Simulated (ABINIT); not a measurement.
# Ca3BiN (Pm-3m): G0W0 with ABINIT, start to end, part 3 of 3

Wanted: ground state, empty states, screening and self-energy for Ca3BiN (Pm-3m).

ABINIT 10.8.3; LDA and many-body steps on it, plane waves. Known limits of the many-body steps: not at the basis limit; model gap, bands may invert with spin-orbit coupling; screening runs away on this mesh; no spin-orbit coupling; coarse k mesh.

So far. Step 4 (Empty states on the mesh, 2×2×2 mesh, 116 bands): On this mesh the gap is 0.338 eV. Step 5 (Screening, 2×2×2 mesh, 106 bands, screening to 106.1 eV): Local fields lower ε∞ by 16 %. The value itself is an artefact of the mesh, where one narrow direct gap carries too much weight.

**6. Self-energy, 2×2×2 mesh, 106 bands, screening to 106.1 eV**

The self-energy is evaluated for the states that the input lists, and the levels follow from it, in one-shot runs by the linearised quasiparticle equation.

This step: G0W0 on LDA, plane waves, norm-conserving pseudopotentials.

The input, run.abi:

```
acell 3*1.0 Angstrom
rprim 
  4.888400000000 0.000000000000 0.000000000000
  0.000000000000 4.888400000000 0.000000000000
  0.000000000000 0.000000000000 4.888400000000
ntypat 3
znucl 20 83 7
natom 5
typat 1 1 1 2 3
xred 
  0.000000000000 0.500000000000 0.500000000000
  0.500000000000 0.000000000000 0.500000000000
  0.500000000000 0.500000000000 0.000000000000
  0.000000000000 0.000000000000 0.000000000000
  0.500000000000 0.500000000000 0.500000000000
pp_dirpath "pseudos"
pseudos "Ca.upf, Bi.upf, N.upf"
ecut 36
ngkpt 2 2 2
nshiftk 1
shiftk 0 0 0
kptopt 1
chksymbreak 0
istwfk *1
occopt 1
irdwfk 1
optdriver 4
nband 106
gwcalctyp 0
ecutsigx 36
symsigma 1
nkptgw 1
kptgw 
  0.0000000000 0.0000000000 0.0000000000
bdgw 
  27 31
ecuteps 3.9
irdscr 1
ppmodel 1
indata_prefix "in"
outdata_prefix "out"
tmpdata_prefix "tmp"
```

Launch:

```bash
> OMP_NUM_THREADS=1 mpirun -n 4 abinit run.abi > log
```

Numbers of over 12 decimals in the logs are rounded to 6 here.

The log of the run:

```text
.Version 10.8.3 of ABINIT. v10.8.2 released Aug 2026.

 Symmetries : space group Pm -3 m (#221); Bravais cP (primitive cubic)
[... echo of the input left out ...]
== DATASET  1 ==================================================================
-   mpi_nproc: 4, omp_nthreads: 1 (-1 if OMP is not activated)

--- !DatasetInfo
iteration_state: {dtset: 1, }
dimensions: {natom: 5, nkpt: 4, mband: 106, nsppol: 1, nspinor: 1, nspden: 1, mpw: 8217, }
cutoff_energies: {ecut:  36.0, pawecutdg:  -1.0, }
electrons: {nelect:   5.80000000E+01, charge:   0.00000000E+00, occopt:   1.00000000E+00, tsmear:   1.00000000E-02, }

 SIGMA: Calculation of the GW corrections

 Based on a program developped by R.W. Godby, V. Olevano, G. Onida, and L. Reining.
 Incorporated in ABINIT by V. Olevano, G.-M. Rignanese, and M. Torrent.
.Using double precision arithmetic ; gwpc =  8

[... cell and pseudopotentials left out ...]
--------------------------------------------------------------------------------

 ==== K-mesh for the wavefunctions ====
 Number of points in the irreducible wedge :     4
[... list of points left out ...]
 Together with 48 symmetry operations and time-reversal symmetry
 yields     8 points in the full Brillouin Zone.

 ==== Q-mesh for screening function ====
 Number of points in the irreducible wedge :     4
[... list of points left out ...]
 Together with 48 symmetry operations and time-reversal symmetry
 yields     8 points in the full Brillouin Zone.

 vcoul_init : cutoff-mode = AUXILIARY_FUNCTION
 q-points for optical limit:   1
     1)      0.000010    0.000020    0.000030
 setmesh: FFT mesh size selected  =    50x   50x   50
          total number of points  =       125000

 Number of electrons calculated from density =   58.0000; Expected =   58.0000
 average of density, n =  0.073575
 r_s =    1.4804
 omega_plasma =   26.1650 [eV]

 === KS Band Gaps ===
  >>>> For spin  1
   Minimum direct gap =   0.3382 [eV], located at k-point      :   0.0000  0.0000  0.0000
   Fundamental gap    =   0.3382 [eV], Top of valence bands at :   0.0000  0.0000  0.0000
                                       Bottom of conduction at :   0.0000  0.0000  0.0000
 SIGMA fundamental parameters:
 PLASMON POLE MODEL  1
 number of plane-waves for SigmaX                 8217
 number of plane-waves for SigmaC and W            257
 number of plane-waves for wavefunctions          8217
 number of bands                                   106
 number of independent spin polarizations            1
 number of spinorial components                      1
 number of k-points in IBZ                           4
 number of q-points in IBZ                           4
 number of symmetry operations                      48
 number of k-points in BZ                            8
 number of q-points in BZ                            8
 number of frequencies for dSigma/dE                 9
 frequency step for dSigma/dE [eV]                0.25
 number of omega for Sigma on real axis              0
 max omega for Sigma on real axis  [eV]           0.00
 zcut for avoiding poles [eV]                     0.10

 EPSILON^-1 parameters (SCR file):
 dimension of the eps^-1 matrix on file            257
 dimension of the eps^-1 matrix used               257
 number of plane-waves for wavefunctions          8217
 number of bands                                   106
 number of q-points in IBZ                           4
 number of frequencies                               2
 number of real frequencies                          1
 number of imag frequencies                          1

 matrix elements of self-energy operator (all in [eV])

 Perturbative Calculation

--- !SelfEnergy_ee
iteration_state: {dtset: 1, }
kpoint     : [   0.000,    0.000,    0.000, ]
spin       : 1
KS_gap     :    0.338
QP_gap     :    0.827
Delta_QP_KS:    0.489
data: !SigmaeeData |
     Band     E0 <VxcDFT>   SigX SigC(E0)      Z dSigC/dE  Sig(E)    E-E0       E
       27   7.017 -13.970 -16.039   2.570   0.779  -0.283 -13.580   0.390   7.408
       28   7.017 -13.970 -16.039   2.570   0.779  -0.283 -13.580   0.390   7.408
       29   7.017 -13.970 -16.039   2.570   0.779  -0.283 -13.580   0.390   7.408
       30   7.356 -10.085  -4.993  -3.998   0.804  -0.244  -9.206   0.879   8.235
       31   7.356 -10.085  -4.993  -3.998   0.804  -0.244  -9.206   0.879   8.235

== END DATASET(S) ==============================================================
================================================================================

 -outvars: echo values of variables after computation  --------
           etotal      0.0000000000E+00
            nband         106
             nkpt           4
          spgroup         221
 [... the other variables as echoed above ...]

 Calculation completed.
```

It took 5.3 s on 4 MPI ranks of Arm Neoverse V2, shared host; peak memory 0.79 GiB.

Numbers from this step:

- G0W0 gap on the points computed: 0.8270 eV
- starting gap on the mesh: 0.3380 eV
- k of the valence top: 0, 0, 0
- k of the conduction bottom: 0, 0, 0
- Z at the valence top: 0.779
- Z at the conduction bottom: 0.804
- least direct G0W0 gap on the computed points: 0.8270 eV

The gap on the mesh goes from 0.34 eV to 0.83 eV, a correction of +0.49 eV.

Limits: finite bands, cutoff and mesh; model gap, bands may invert with spin-orbit coupling; no spin-orbit coupling; coarse k mesh. v1 is the top filled band, c1 the lowest empty one. Levels before and after the correction, in eV, zero at the valence-band top of each column:

|  | conduction bottom | valence top |
| --- | --- | --- |
| Kohn-Sham | 0.34 | 0.00 |
| G0W0 | 0.83 | 0.00 |

|  | level | energy (eV) |
| --- | --- | --- |
| Kohn-Sham | Γ v3-v1 | 0.000 |
| Kohn-Sham | Γ c1-c2 | 0.338 |
| G0W0 | Γ v3-v1 | 0.000 |
| G0W0 | Γ c1-c2 | 0.827 |

**7. Where the time went**

Times are wall times on 4 MPI ranks of Arm Neoverse V2, shared host, good to a factor of about two.

| step | time | share | memory (GiB) |
| --- | --- | --- | --- |
| ground state | 41 s | 22 % | 0.39 |
| bands along the symmetry lines | 90 s | 47 % | 0.52 |
| empty states on the mesh | 30 s | 16 % | 0.39 |
| screening | 23 s | 12 % | 1.2 |
| self-energy | 5.3 s | 3 % | 0.79 |

**8. What came out**

- LDA gap: 0.34 eV, direct
- G0W0 gap on the mesh: 0.83 eV
- GW settings: 2×2×2 mesh, 106 bands, screening to 106.1 eV, Godby-Needs plasmon pole
- known limits: not at the basis limit; model gap, bands may invert with spin-orbit coupling; screening runs away on this mesh; no spin-orbit coupling; coarse k mesh

What this shows: G0W0 moves the gap on the mesh from 0.34 eV to 0.83 eV (+0.49 eV), with Z of 0.78 and 0.80 at the edges. Local fields lower the RPA ε∞ on this mesh from 356.08 to 300.76; a Γ-centred mesh this coarse tends to raise both, most where the direct gap is narrow, while a short band sum lowers them. Only 1 of the mesh's irreducible points was corrected, so a valley elsewhere could overtake. The dearest step here is «bands along the symmetry lines». Bands and cutoff are finite, so the gap is not at the basis limit. The miss can reach some tenths of an eV and take either sign; the mesh is an error of its own. In the G0W0 run levels were corrected at 1 k point alone, so a gap called «on the mesh» is the least over those, and an edge elsewhere would be missed. The 2×2×2 mesh is coarse for this cell, which bears on the long-range parts of exchange and screening. Where an edge is built on 6p states of lead, bismuth or thallium, scalar-relativistic gaps usually stand too wide, by a few tenths to over one eV. With atoms this heavy and so narrow a gap, spin-orbit coupling can invert the bands. These scalar-relativistic gaps are then model values, not to be set against experiment, and a spin-orbit change taken from DFT can't simply be added. On this mesh the RPA ε∞ passes 90, more than nearly any semiconductor shows; a coarse mesh does this where one point with a narrow direct gap carries much weight. The screening is then too strong, and the G0W0 gap should not be taken as the material's.

[Paths, hosts, dates, memory and timing lines, banners, echoed tables and standing remarks are left out of the program output.]

[Logs are printed without paths, hosts, clocks, repeated set-up lines and the standing remarks that a program may print on its own settings, such as how far it seeks lower states.]

[Runs of the session that timed out or met a known fault of the program may be left out.]

[Hosts, paths, dates, database ids (printed as entryN), source tags and the programs' standing remarks are cut or masked in the printed files.]

[G0W0 gaps are taken among the corrected bands and points alone; a level outside them can change the order at an edge.]

[Where the unnamed code stands beside ABINIT at settings called matched, ABINIT's density can come from a denser mesh and the files from another edition; pairs whose starting gaps differed by over 0.03 eV were left out, so agreement reads better than it is.]
